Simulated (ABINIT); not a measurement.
## SnS2 (Berndtite-2T): bands and cutoff in G0W0 with ABINIT

Aim: raise bands and screening cutoff together for SnS2 (Berndtite-2T) and follow gap and time.

Main program and level: ABINIT 10.8.3; LDA and many-body steps on it, plane waves.

Report form: the programs' logs are mostly left out.

The database entry behind the starting cell differs from later determinations by our own check (c about 0.5 % short), so it need not match the best structure at ambient conditions.

## 1. The starting structure

Symmetry: P-3m1, No. 164, trigonal system. The conventional cell has a = 3.639 Å, b = 3.639 Å, c = 5.868 Å, α = 90.00°, β = 90.00°, γ = 120.00°. Sn has 6 S at 2.56 Å nearest. S has 3 Sn at 2.56 Å nearest. Farther neighbours and most contacts between anions are not listed.

The cell and positions come from the Crystallography Open Database and are kept as given unless a step says otherwise.

## 2. Empty states on the mesh, 3×3×2 mesh, 819 bands

This step: ABINIT 10.8.3; DFT, LDA, plane waves, norm-conserving pseudopotentials.

The sums over transitions need many empty states on a uniform mesh; this step solves for them.

run.abi reads:

```
acell 3*1.0 Angstrom
rprim 
  3.639000000016 -0.000000000004 0.000000000000
  -1.819500000005 3.151466444388 0.000000000000
  0.000000000000 0.000000000000 5.868000000000
ntypat 2
znucl 50 16
natom 3
typat 1 2 2
xred 
  0.000000000000 0.000000000000 0.000000000000
  0.333333333333 0.666666666667 0.250000000000
  0.666666666667 0.333333333333 0.750000000000
pp_dirpath "pseudos"
pseudos "Sn.upf, S.upf"
ecut 38
ngkpt 3 3 2
nshiftk 1
shiftk 0 0 0
kptopt 1
chksymbreak 0
irdden 1
istwfk *1
nband 819
prtvol 0
optdriver 6
gwr_task "HDIAGO"
paral_kgb 0
occopt 1
indata_prefix "in"
outdata_prefix "out"
tmpdata_prefix "tmp"
```

On the command line:

```console
> OMP_NUM_THREADS=1 mpirun -n 8 abinit run.abi > log
```

Run time: 88 s. Hardware: 8 MPI ranks of Arm Neoverse V2, shared host; peak memory 11 GiB.

Numbers from this step:

| Quantity | Value |
| --- | --- |
| gap | 1.718 eV |
| k of the valence top | 0, 0, 0 |
| k of the conduction bottom | 0, 0, 0 |
| least direct gap | 1.718 eV |
| k points computed | 6 |
| lowest point of the top converged band, above the valence top | 287.0185 eV |

On this mesh the gap is 1.718 eV.

The density comes from a self-consistent run that is not shown.

## 3. Screening, 3×3×2 mesh, 174 bands, screening to 127.6 eV

The RPA dielectric matrix is built and inverted for each q.

This step: RPA screening on LDA, plane waves, norm-conserving pseudopotentials.

run.abi, as its differences from that of step 2:

```diff
@@ -21,10 +21,11 @@
 chksymbreak 0
-irdden 1
 istwfk *1
-nband 819
-prtvol 0
-optdriver 6
-gwr_task "HDIAGO"
-paral_kgb 0
 occopt 1
+irdwfk 1
+optdriver 3
+nband 174
+ecuteps 4.69
+inclvkb 2
+awtr 1
+symchi 1
 indata_prefix "in"
```

Elapsed: 15 s, on 8 MPI ranks; peak memory 1.5 GiB; 2 min of CPU time.

This step gave:

```
ε∞ with local fields, on this mesh, along the program's q direction : 12.78
the same without local fields                                       : 14.74
plasma frequency                                                    : 26.39 eV
plane waves in the screening matrix                                 : 233
```

Local fields lower ε∞ by 13 %. On a Γ-centred mesh this coarse the value itself is usually too large, while a short band sum pulls it down.

## 4. 174 bands, 127.6 eV

The self-energy is evaluated for the states that the input lists, and the levels follow from it, in one-shot runs by the linearised quasiparticle equation.

This step: G0W0 on LDA, plane waves, norm-conserving pseudopotentials.

run.abi, as its differences from that of step 3:

```diff
@@ -24,8 +24,17 @@
 irdwfk 1
-optdriver 3
+optdriver 4
 nband 174
+gwcalctyp 0
+ecutsigx 38
+symsigma 1
+nkptgw 2
+kptgw 
+  0.0000000000 0.0000000000 0.0000000000
+  0.0000000000 0.0000000000 0.5000000000
+bdgw 
+  15 19
+  16 19
 ecuteps 4.69
-inclvkb 2
-awtr 1
-symchi 1
+irdscr 1
+ppmodel 1
 indata_prefix "in"
```

Elapsed: 5.2 s, on 8 MPI ranks; peak memory 1.1 GiB.

Numbers from this step:

* G0W0 gap on the points computed: 2.847 eV
* starting gap on the mesh: 1.718 eV
* k of the valence top: 0, 0, 0
* k of the conduction bottom: 0, 0, 0
* Z at the valence top: 0.77
* Z at the conduction bottom: 0.795
* least direct G0W0 gap on the computed points: 2.847 eV

The gap on the mesh goes from 1.72 eV to 2.85 eV, a correction of +1.13 eV.

## 5. Screening, 3×3×2 mesh, 256 bands, screening to 169 eV

This step: RPA screening on LDA, plane waves, norm-conserving pseudopotentials.

run.abi, as its differences from that of step 4:

```diff
@@ -24,17 +24,8 @@
 irdwfk 1
-optdriver 4
-nband 174
-gwcalctyp 0
-ecutsigx 38
-symsigma 1
-nkptgw 2
-kptgw 
-  0.0000000000 0.0000000000 0.0000000000
-  0.0000000000 0.0000000000 0.5000000000
-bdgw 
-  15 19
-  16 19
-ecuteps 4.69
-irdscr 1
-ppmodel 1
+optdriver 3
+nband 256
+ecuteps 6.21
+inclvkb 2
+awtr 1
+symchi 1
 indata_prefix "in"
```

It took 25 s on 8 MPI ranks; peak memory 1.8 GiB; 3.3 min of CPU time.

This step gave:

* ε∞ with local fields, on this mesh, along the program's q direction: 12.78
* the same without local fields: 14.75
* plasma frequency: 26.39 eV
* plane waves in the screening matrix: 313

## 6. 256 bands, 169 eV

This step: G0W0 on LDA, plane waves, norm-conserving pseudopotentials.

run.abi, as its differences from that of step 5:

```diff
@@ -24,8 +24,17 @@
 irdwfk 1
-optdriver 3
+optdriver 4
 nband 256
+gwcalctyp 0
+ecutsigx 38
+symsigma 1
+nkptgw 2
+kptgw 
+  0.0000000000 0.0000000000 0.0000000000
+  0.0000000000 0.0000000000 0.5000000000
+bdgw 
+  15 19
+  16 19
 ecuteps 6.21
-inclvkb 2
-awtr 1
-symchi 1
+irdscr 1
+ppmodel 1
 indata_prefix "in"
```

Run time: 9.5 s. Hardware: 8 MPI ranks; peak memory 1.6 GiB; 75 s of CPU time.

This step gave:

| Quantity | Value |
| --- | --- |
| G0W0 gap on the points computed | 2.855 eV |
| starting gap on the mesh | 1.718 eV |
| k of the valence top | 0, 0, 0 |
| k of the conduction bottom | 0, 0, 0 |
| Z at the valence top | 0.769 |
| Z at the conduction bottom | 0.794 |
| least direct G0W0 gap on the computed points | 2.855 eV |

Against G0W0 in ABINIT (3×3×2 mesh, 174 bands, screening to 127.6 eV, Godby-Needs plasmon pole), the gap moves by +0.008 eV.

## 7. Screening, 3×3×2 mesh, 386 bands, screening to 225.3 eV

This step: RPA screening on LDA, plane waves, norm-conserving pseudopotentials.

run.abi, as its differences from that of step 6:

```diff
@@ -24,17 +24,8 @@
 irdwfk 1
-optdriver 4
-nband 256
-gwcalctyp 0
-ecutsigx 38
-symsigma 1
-nkptgw 2
-kptgw 
-  0.0000000000 0.0000000000 0.0000000000
-  0.0000000000 0.0000000000 0.5000000000
-bdgw 
-  15 19
-  16 19
-ecuteps 6.21
-irdscr 1
-ppmodel 1
+optdriver 3
+nband 386
+ecuteps 8.28
+inclvkb 2
+awtr 1
+symchi 1
 indata_prefix "in"
```

Wall time 58 s (8 MPI ranks); peak memory 2.3 GiB; 7.8 min of CPU time.

This step gave:

- ε∞ with local fields, on this mesh, along the program's q direction: 12.77
- the same without local fields: 14.75
- plasma frequency: 26.39 eV
- plane waves in the screening matrix: 537

## 8. 386 bands, 225.3 eV

This step: G0W0 on LDA, plane waves, norm-conserving pseudopotentials.

run.abi, as its differences from that of step 7:

```diff
@@ -24,8 +24,17 @@
 irdwfk 1
-optdriver 3
+optdriver 4
 nband 386
+gwcalctyp 0
+ecutsigx 38
+symsigma 1
+nkptgw 2
+kptgw 
+  0.0000000000 0.0000000000 0.0000000000
+  0.0000000000 0.0000000000 0.5000000000
+bdgw 
+  15 19
+  16 19
 ecuteps 8.28
-inclvkb 2
-awtr 1
-symchi 1
+irdscr 1
+ppmodel 1
 indata_prefix "in"
```

Elapsed: 31 s, on 8 MPI ranks; peak memory 2.7 GiB.

Numbers from this step:

- G0W0 gap on the points computed: 2.858 eV
- starting gap on the mesh: 1.718 eV
- k of the valence top: 0, 0, 0
- k of the conduction bottom: 0, 0, 0
- least direct G0W0 gap on the computed points: 2.858 eV

Against G0W0 in ABINIT (3×3×2 mesh, 256 bands, screening to 169 eV, Godby-Needs plasmon pole), the gap moves by +0.003 eV.

## 9. Screening, 3×3×2 mesh, 563 bands, screening to 292.8 eV

This step: RPA screening on LDA, plane waves, norm-conserving pseudopotentials.

run.abi, as its differences from that of step 8:

```diff
@@ -24,17 +24,8 @@
 irdwfk 1
-optdriver 4
-nband 386
-gwcalctyp 0
-ecutsigx 38
-symsigma 1
-nkptgw 2
-kptgw 
-  0.0000000000 0.0000000000 0.0000000000
-  0.0000000000 0.0000000000 0.5000000000
-bdgw 
-  15 19
-  16 19
-ecuteps 8.28
-irdscr 1
-ppmodel 1
+optdriver 3
+nband 563
+ecuteps 10.76
+inclvkb 2
+awtr 1
+symchi 1
 indata_prefix "in"
```

Elapsed: 2.2 min, on 8 MPI ranks; peak memory 3.1 GiB.

Numbers from this step:

| Item | Value |
| --- | --- |
| ε∞ with local fields, on this mesh, along the program's q direction | 12.77 |
| the same without local fields | 14.75 |
| plasma frequency | 26.39 eV |
| plane waves in the screening matrix | 761 |

## 10. 563 bands, 292.8 eV

This step: G0W0 on LDA, plane waves, norm-conserving pseudopotentials.

run.abi, as its differences from that of step 9:

```diff
@@ -24,8 +24,17 @@
 irdwfk 1
-optdriver 3
+optdriver 4
 nband 563
+gwcalctyp 0
+ecutsigx 38
+symsigma 1
+nkptgw 2
+kptgw 
+  0.0000000000 0.0000000000 0.0000000000
+  0.0000000000 0.0000000000 0.5000000000
+bdgw 
+  15 19
+  16 19
 ecuteps 10.76
-inclvkb 2
-awtr 1
-symchi 1
+irdscr 1
+ppmodel 1
 indata_prefix "in"
```

Elapsed: 86 s, on 8 MPI ranks; peak memory 4.2 GiB.

Numbers from this step:

```
G0W0 gap on the points computed              : 2.857 eV
starting gap on the mesh                     : 1.718 eV
k of the valence top                         : 0, 0, 0
k of the conduction bottom                   : 0, 0, 0
least direct G0W0 gap on the computed points : 2.857 eV
```

Against G0W0 in ABINIT (3×3×2 mesh, 386 bands, screening to 225.3 eV, Godby-Needs plasmon pole), the gap moves by −0.001 eV.

## 11. Screening, 3×3×2 mesh, 811 bands, screening to 375.5 eV

This step: RPA screening on LDA, plane waves, norm-conserving pseudopotentials.

run.abi, as its differences from that of step 10:

```diff
@@ -24,17 +24,8 @@
 irdwfk 1
-optdriver 4
-nband 563
-gwcalctyp 0
-ecutsigx 38
-symsigma 1
-nkptgw 2
-kptgw 
-  0.0000000000 0.0000000000 0.0000000000
-  0.0000000000 0.0000000000 0.5000000000
-bdgw 
-  15 19
-  16 19
-ecuteps 10.76
-irdscr 1
-ppmodel 1
+optdriver 3
+nband 811
+ecuteps 13.8
+inclvkb 2
+awtr 1
+symchi 1
 indata_prefix "in"
```

The job ended after 5.8 min (8 MPI ranks; peak memory 4.8 GiB; 46 min of CPU time).

Numbers from this step:

* ε∞ with local fields, on this mesh, along the program's q direction: 12.77
* the same without local fields: 14.75
* plasma frequency: 26.39 eV
* plane waves in the screening matrix: 1099

## 12. 811 bands, 375.5 eV

This step: G0W0 on LDA, plane waves, norm-conserving pseudopotentials.

run.abi, as its differences from that of step 11:

```diff
@@ -24,8 +24,17 @@
 irdwfk 1
-optdriver 3
+optdriver 4
 nband 811
+gwcalctyp 0
+ecutsigx 38
+symsigma 1
+nkptgw 2
+kptgw 
+  0.0000000000 0.0000000000 0.0000000000
+  0.0000000000 0.0000000000 0.5000000000
+bdgw 
+  15 19
+  16 19
 ecuteps 13.8
-inclvkb 2
-awtr 1
-symchi 1
+irdscr 1
+ppmodel 1
 indata_prefix "in"
```

It took 4.2 min on 8 MPI ranks; peak memory 7.5 GiB; 33 min of CPU time.

This step gave:

- G0W0 gap on the points computed: 2.86 eV
- starting gap on the mesh: 1.718 eV
- k of the valence top: 0, 0, 0
- k of the conduction bottom: 0, 0, 0
- least direct G0W0 gap on the computed points: 2.86 eV

Against G0W0 in ABINIT (3×3×2 mesh, 563 bands, screening to 292.8 eV, Godby-Needs plasmon pole), the gap moves by +0.003 eV.

## 13. Side by side

Times are wall times on 8 MPI ranks of Arm Neoverse V2, shared host, good to a factor of about two. A run's time includes the screening step that it read.

| run | mesh | bands | screening cutoff (eV) | DFT gap (eV) | gap on the mesh (eV) | direct (eV) | ε∞ used | time |
| --- | --- | --- | --- | --- | --- | --- | --- | --- |
| 174 bands, 127.6 eV | 3×3×2 | 174 | 127.6 | 1.718 | 2.847 | 2.847 | 12.78 | 21 s |
| 256 bands, 169 eV | 3×3×2 | 256 | 169 | 1.718 | 2.855 | 2.855 | 12.78 | 34 s |
| 386 bands, 225.3 eV | 3×3×2 | 386 | 225.3 | 1.718 | 2.858 | 2.858 | 12.77 | 89 s |
| 563 bands, 292.8 eV | 3×3×2 | 563 | 292.8 | 1.718 | 2.857 | 2.857 | 12.77 | 3.7 min |
| 811 bands, 375.5 eV | 3×3×2 | 811 | 375.5 | 1.718 | 2.860 | 2.860 | 12.77 | 9.9 min |

## 14. Outcome

```
174 bands, 127.6 eV : 2.847 eV
256 bands, 169 eV   : 2.855 eV
386 bands, 225.3 eV : 2.858 eV
563 bands, 292.8 eV : 2.857 eV
811 bands, 375.5 eV : 2.860 eV
known limits        : not at the basis limit; no spin-orbit coupling; coarse k mesh
```

From the first rung to the last the gap moves by +0.01 eV for 29 times the time. In the G0W0 runs levels were corrected at 2 k points alone, so a gap called «on the mesh» is the least over those, and an edge elsewhere would be missed. A denser mesh or path gives a starting gap of 1.23 eV: the GW mesh misses a band edge, so its gaps are not the fundamental one. The 3×3×2 mesh is coarse for this cell, which bears on the long-range parts of exchange and screening. The many-body steps are scalar-relativistic: spin-orbit coupling is not in them.

[Paths, hosts, dates, memory and timing lines, banners, echoed tables and standing remarks are left out of the program output.]

[Logs are printed without paths, hosts, clocks, repeated set-up lines and the standing remarks that a program may print on its own settings, such as how far it seeks lower states.]

[Runs of the session that timed out or met a known fault of the program may be left out.]

[Hosts, paths, dates, database ids (printed as entryN), source tags and the programs' standing remarks are cut or masked in the printed files.]

[G0W0 gaps are taken among the corrected bands and points alone; a level outside them can change the order at an edge.]

[Where the unnamed code stands beside ABINIT at settings called matched, ABINIT's density can come from a denser mesh and the files from another edition; pairs whose starting gaps differed by over 0.03 eV were left out, so agreement reads better than it is.]
